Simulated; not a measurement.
# How well the gap of SiC (P6_3mc) can be computed, part 3 of 3

Wanted: the gap of SiC (P6_3mc) by functionals, hybrids and G0W0, carried to the basis limit, with what remains uncertain.

Density functionals, hybrids, G0W0, plane waves, PAW. Known limits of the many-body steps: not at the basis limit; coarse k mesh.

So far. Step 11 (G0W0, 6×6×4 mesh, 265 empty bands, screening to 200 eV …): Against the run with 6×6×4 mesh, 123 empty bands, screening to 120 eV, PAW set soft_1 files, the gap moves by +0.16 eV. Step 12 (G0W0@PBE, 6×6×2 mesh, 123 empty bands, screening to 120 …): Against the run with 6×6×4 mesh, 123 empty bands, screening to 120 eV, PAW set soft_1 files, the gap moves by +0.010 eV.

In doubt: masses and optical values from hybrid runs of this build are listed as unsure (step 13), which bears on the screening that GW takes from such a start.

**13. G0W0@HSE06, 6×6×4 mesh, 123 empty bands, screening to 120 eV, PAW set soft_1 files**

One-shot GW remembers its start. Another functional's orbitals and levels show by how much.

This step: G0W0 on HSE06, plane waves, PAW; PAW set soft_1.

input.yaml

```yaml
crystal:
  lattice:
    - [3.0735139282, 0.0, 0.0]
    - [-1.5367569641, 2.6617411407, 0.0]
    - [0.0, 0.0, 5.04524771]
  atoms:
    - { symbol: Si, position: [0.33333333, 0.66666667, 0.4996024] }
    - { symbol: Si, position: [0.66666667, 0.33333333, 0.9996024] }
    - { symbol: C, position: [0.33333333, 0.66666667, 0.8753976] }
    - { symbol: C, position: [0.66666667, 0.33333333, 0.3753976] }
kpoints:
  mp_grid: { grid: [6, 6, 4] }
hamiltonian:
  xc: hse06
  pseudopotentials: { kind: paw, paw: { folder: soft_1 } }
scf:
  occupations: { method: fixed }
gw:
  n_empty_bands: 123
  ecut_chi: 120
  qp_bands: [v2, c2]
  qp_kpoints: band_edges
  screening: { model: contour_deformation }
```

Started as:

```sh
$ dft run input.yaml --threads 3 --pin off --max-ram 92160MiB --backend cuda --events-out ev --progress --plain --runs-dir out --devices 1 --max-vram 13GiB
```

Numbers of over 12 decimals in the logs are rounded to 6 here.

The program printed:

```text
GPUs: using 1 of 1 available (devices: 1).
[...]
GPU FFT provider: cuFFT
GPU libraries: cuBLAS 13.8.2, cuFFT 12.4.0, cuSOLVER 12.3.4
Crystal: 4 atoms, lattice volume = 41.275 Å³
Basis set: ecut = 420 eV, 785 PW (Γ)
Bands: 12, of which v1, the nominal top of the filled ones, is band 8 counted from 1 (7 counted from 0)
Symmetry: 12 space group operations
[...]
k-points: 21 of 144 (time reversal used)
[...]
1     9     15.3534    -8.9150    -4.5660   -13.7477  0.8241    15.6206    15.6201  root
     1    10     17.1100    -7.5106    -4.7947   -12.5586  0.8217    17.3638    17.3633  root
[...]
20     7      7.1692   -18.6949     2.3597   -16.2116  0.8065     7.0455     7.0456  root
    20     8      7.1692   -18.6949     2.3597   -16.2116  0.8065     7.0455     7.0456  root
    20     9     15.2807    -7.7511    -4.4895   -12.4783  0.8288    15.5188    15.5184  root
    20    10     15.2807    -7.7511    -4.4895   -12.4783  0.8288    15.5188    15.5184  root
[key lines of the parts left out:]
Free energy (F): -1775.568578 eV
Fermi energy:    9.076488 eV
```

The job ended after 28 s (1 × NVIDIA H100 80GB HBM3 (shared by 6 runs) with 3 threads of AMD EPYC 7R13 (Zen 3), shared host; peak memory 1.4 GiB).

Numbers from this step:

```
bands summed                                 : 131
RPA ε∞ on this mesh (eigenvalues)            : 5.676, 5.696, 5.696
plane waves in the screening matrix          : 135
G0W0 gap on the mesh                         : 3.373 eV
k of the valence top                         : 0, 0, 0
k of the conduction bottom                   : 0.3333, 0.3333, 0
starting gap on the mesh                     : 3.158 eV
least direct G0W0 gap on the computed points : 5.365 eV
```

Against the run with 6×6×4 mesh, 123 empty bands, screening to 120 eV, PAW set soft_1 files on PBE, the gap moves by +0.38 eV, while the start moved by +0.89 eV.

**14. G0W0@PBE, 6×6×4 mesh, 123 empty bands, screening to 120 eV, plasmon pole, PAW set soft_1 files**

A plasmon pole stands in for the full frequency dependence of the screening; this run shows what that costs in accuracy.

This step: G0W0 on PBE, plane waves, PAW; PAW set soft_1.

Changes to input.yaml since step 13:

```diff
@@ -13,3 +13,3 @@
 hamiltonian:
-  xc: hse06
+  xc: pbe
   pseudopotentials: { kind: paw, paw: { folder: soft_1 } }
@@ -22,2 +22,2 @@
   qp_kpoints: band_edges
-  screening: { model: contour_deformation }
+  screening: { model: godby_needs }
```

The program printed:

```text
GPUs: using 1 of 1 available (devices: 1).
[...]
GPU FFT provider: cuFFT
GPU libraries: cuBLAS 13.8.2, cuFFT 12.4.0, cuSOLVER 12.3.4
Crystal: 4 atoms, lattice volume = 41.275 Å³
Basis set: ecut = 420 eV, 785 PW (Γ)
Bands: 12, of which v1, the nominal top of the filled ones, is band 8 counted from 1 (7 counted from 0)
Symmetry: 12 space group operations
[...]
k-points: 21 of 144 (time reversal used)
[...]
1    10     16.4636    -7.6536    -5.0335   -13.3398  0.8096    17.1188    17.1163  root
[...]
20     7      7.9245   -18.6496     2.5940   -15.4976  0.7906     7.3648     7.3666  root
    20     8      7.9245   -18.6496     2.5940   -15.4976  0.7906     7.3648     7.3666  root
    20     9     14.7419    -7.9195    -4.6731   -13.1495  0.8141    15.3005    15.2988  root
    20    10     14.7419    -7.9195    -4.6731   -13.1495  0.8141    15.3005    15.2988  root
[key lines of the parts left out:]
SCF converged after 7 iterations
Free energy (F): -1774.295312 eV
Fermi energy:    9.665993 eV
```

The job ended after 18 s (1 × NVIDIA H100 80GB HBM3 (shared by 6 runs) with 3 threads; peak memory 1.2 GiB; 23 s of CPU time).

Numbers from this step:

```
bands summed                                 : 131
plasmon-pole fit frequency                   : 23.12 eV
RPA ε∞ on this mesh (eigenvalues)            : 6.819, 6.937, 6.937
plane waves in the screening matrix          : 135
G0W0 gap on the mesh                         : 2.941 eV
k of the valence top                         : 0, 0, 0
k of the conduction bottom                   : 0.3333, 0.3333, 0
starting gap on the mesh                     : 2.271 eV
least direct G0W0 gap on the computed points : 4.883 eV
```

Against the run with 6×6×4 mesh, 123 empty bands, screening to 120 eV, PAW set soft_1 files, the gap moves by −0.05 eV.

**15. G0W0@PBE, 6×6×4 mesh, 123 empty bands, screening to 120 eV, hard PAW files**

Other atomic data (hard PAW) test the pseudisation: the cutoff goes from 420 to 820 eV, with the same valence electrons.

This step: G0W0 on PBE, plane waves, PAW.

Changes to input.yaml since step 14:

```diff
@@ -14,3 +14,3 @@
   xc: pbe
-  pseudopotentials: { kind: paw, paw: { folder: soft_1 } }
+  pseudopotentials: { kind: paw, source: dft }
 scf:
@@ -22,2 +22,2 @@
   qp_kpoints: band_edges
-  screening: { model: godby_needs }
+  screening: { model: contour_deformation }
```

The program printed:

```text
GPUs: using 1 of 1 available (devices: 1).
[...]
GPU FFT provider: cuFFT
GPU libraries: cuBLAS 13.8.2, cuFFT 12.4.0, cuSOLVER 12.3.4
Crystal: 4 atoms, lattice volume = 41.275 Å³
Basis set: ecut = 820 eV, 2201 PW (Γ)
Bands: 12, of which v1, the nominal top of the filled ones, is band 8 counted from 1 (7 counted from 0)
Symmetry: 12 space group operations
[...]
k-points: 21 of 144 (time reversal used)
[...]
1    10     16.4841    -7.5556    -5.1046   -13.2681  0.7988    17.0957    17.0920  root
[...]
20     7      7.9484   -18.6490     2.5352   -15.4984  0.7831     7.3298     7.3330  root
    20     8      7.9484   -18.6490     2.5352   -15.4984  0.7831     7.3298     7.3330  root
    20     9     14.7661    -7.8004    -4.7229   -13.0903  0.8083    15.3355    15.3330  root
    20    10     14.7661    -7.8004    -4.7229   -13.0903  0.8083    15.3355    15.3330  root
[key lines of the parts left out:]
SCF converged after 7 iterations
Free energy (F): -1774.118180 eV
Fermi energy:    9.691367 eV
```

It took 17 s on 1 × NVIDIA H100 80GB HBM3 (shared by 6 runs) with 3 threads; peak memory 1.2 GiB; 15 s of CPU time.

This step gave:

```
bands summed                                 : 131
RPA ε∞ on this mesh (eigenvalues)            : 6.821, 6.941, 6.941
plane waves in the screening matrix          : 135
G0W0 gap on the mesh                         : 2.986 eV
k of the valence top                         : 0, 0, 0
k of the conduction bottom                   : 0.3333, 0.3333, 0
starting gap on the mesh                     : 2.268 eV
least direct G0W0 gap on the computed points : 4.945 eV
```

Against the run with 6×6×4 mesh, 123 empty bands, screening to 120 eV, PAW set soft_1 files, the gap moves by −0.003 eV.

**16. G0W0@r2SCAN, 6×6×4 mesh, 123 empty bands, screening to 120 eV, PAW set soft_1 files**

This step: G0W0 on r2SCAN, plane waves, PAW; PAW set soft_1.

Changes to input.yaml since step 15:

```diff
@@ -13,4 +13,4 @@
 hamiltonian:
-  xc: pbe
-  pseudopotentials: { kind: paw, source: dft }
+  xc: r2scan
+  pseudopotentials: { kind: paw, paw: { folder: soft_1 } }
 scf:
```

The program printed:

```text
GPUs: using 1 of 1 available (devices: 1).
[...]
GPU FFT provider: cuFFT
GPU libraries: cuBLAS 13.8.2, cuFFT 12.4.0, cuSOLVER 12.3.4
Crystal: 4 atoms, lattice volume = 41.275 Å³
Basis set: ecut = 500 eV, 1099 PW (Γ), exchange–correlation on 96×96×160 points (64 copies of the dense FFT grid, shifted against one another)
Bands: 12, of which v1, the nominal top of the filled ones, is band 8 counted from 1 (7 counted from 0)
[...]
1    10     16.8665    -7.5779    -4.8813   -12.8654  0.8108    17.2741    17.2727  root
[...]
20     7      7.7283   -18.6939     2.5007   -15.7168  0.7947     7.2501     7.2518  root
    20     8      7.7283   -18.6939     2.5007   -15.7168  0.7947     7.2501     7.2518  root
    20     9     15.1416    -7.8150    -4.5523   -12.6982  0.8190    15.4733    15.4725  root
    20    10     15.1416    -7.8150    -4.5523   -12.6982  0.8190    15.4733    15.4725  root
[key lines of the parts left out:]
SCF converged after 7 iterations
Free energy (F): -1782.634861 eV
Fermi energy:    9.553555 eV
```

It took 21 s on 1 × NVIDIA H100 80GB HBM3 (shared by 6 runs) with 3 threads; peak memory 1.2 GiB.

This step gave:

- bands summed: 131
- RPA ε∞ on this mesh (eigenvalues): 6.204, 6.248, 6.248
- plane waves in the screening matrix: 135
- G0W0 gap on the mesh: 3.158 eV
- k of the valence top: 0, 0, 0
- k of the conduction bottom: 0.3333, 0.3333, 0
- starting gap on the mesh: 2.645 eV
- least direct G0W0 gap on the computed points: 5.137 eV

Against the run with 6×6×4 mesh, 123 empty bands, screening to 120 eV, PAW set soft_1 files on HSE06, the gap moves by −0.22 eV, while the start moved by −0.51 eV.

**17. The ladder**

Times are wall times on 1 × NVIDIA H100 80GB HBM3 (shared by 6 runs) with 3 threads of AMD EPYC 7R13 (Zen 3), shared host, good to a factor of about two. G0W0 rows are gaps on the mesh, lowered by the amount that the mesh misses the start's edges, a rough step that assumes the same correction there.

```csv
level,gap (eV),least direct gap (eV),time
PBE,2.27,3.98,4.9 s
LDA,2.16,3.89,7 s
r2SCAN,2.65,4.48,5.9 s
HSE06,3.16,5.07,13 s
PBE0,3.88,5.80,17 s
DDH-PBE0,3.18,5.01,38 s
G0W0@PBE (43 empty bands),2.70,-,13 s
G0W0@PBE (123 empty bands),2.99,-,18 s
G0W0@PBE (265 empty bands),3.15,-,13 s
"G0W0@PBE (123 empty bands, 6×6×2)",3.00,-,12 s
G0W0@HSE06 (123 empty bands),3.37,-,28 s
"G0W0@PBE (123 empty bands, plasmon pole)",2.94,-,18 s
"G0W0@PBE (123 empty bands, hard PAW)",2.99,-,17 s
G0W0@r2SCAN (123 empty bands),3.16,-,21 s
```

**18. Adding up the best estimate**

```csv
term,eV,running total (eV)
"G0W0 on the mesh, top rung",3.152,3.152
"to the limit, by a line in one over the bands through the two top rungs",+0.151,3.302
```

Changes that are not added in, each against a run with equal bands and cutoff:

```csv
change,eV
the coarser 6×6×2 mesh (change of the correction alone),+0.01
start HSE06,+0.38
plasmon pole in place of full frequency,−0.05
hard PAW files,−0.003
start r2SCAN,+0.17
```

**19. Summary of results**

```yaml
pbe_gap: 2.27 eV, indirect
hse06: 3.16 eV
pbe0: 3.88 eV
ddh_pbe0: 3.18 eV
g0w0_top_rung_on_the_mesh: 3.15 eV
best_estimate_g0w0_pbe: 3.30 eV
gw_settings_of_the_top_rung: 6×6×4 mesh, 265 empty bands, screening to 200 eV, PAW set soft_1 files
known_limits: one-shot GW, static lattice
```

What this shows: The best estimate for G0W0@PBE is 3.30 eV, indirect by PBE, against 2.27 eV at the start. The pair of rungs below gives a limit −0.13 eV away. Of the changes left open the largest, +0.38 eV, comes from starting at HSE06. Among the functionals DDH-PBE0 comes nearest: −0.12 eV from the estimate. HSE06 is about as near. That ranking leans on the start chosen for G0W0. The RPA ε∞ on the GW mesh averages 6.9 against 7.0 from perturbation theory, which takes a denser mesh of its own and holds the xc response as well. All runs took 4.3 min, 54 % of it in G0W0. Against experiment, by the best estimate: the gap of 3.30 eV lies −0.03 eV from the measured 3.33 eV (kind not stated, quoted 2020). The calculation has static nuclei and no excitons; a measured gap holds zero-point and thermal motion, which mostly lowers it.

[Paths, hosts, dates, memory and timing lines, banners, echoed tables and standing remarks are left out of the program output.]

[Logs are printed without paths, hosts, clocks, repeated set-up lines and the standing remarks that a program may print on its own settings, such as how far it seeks lower states.]

[Runs of the session that timed out or met a known fault of the program may be left out.]

[Cells called generated may have been cut or substituted from an entry of the Crystallography Open Database or the Materials Project.]

[Hosts, paths, dates, database ids (printed as entryN), source tags and the programs' standing remarks are cut or masked in the printed files.]
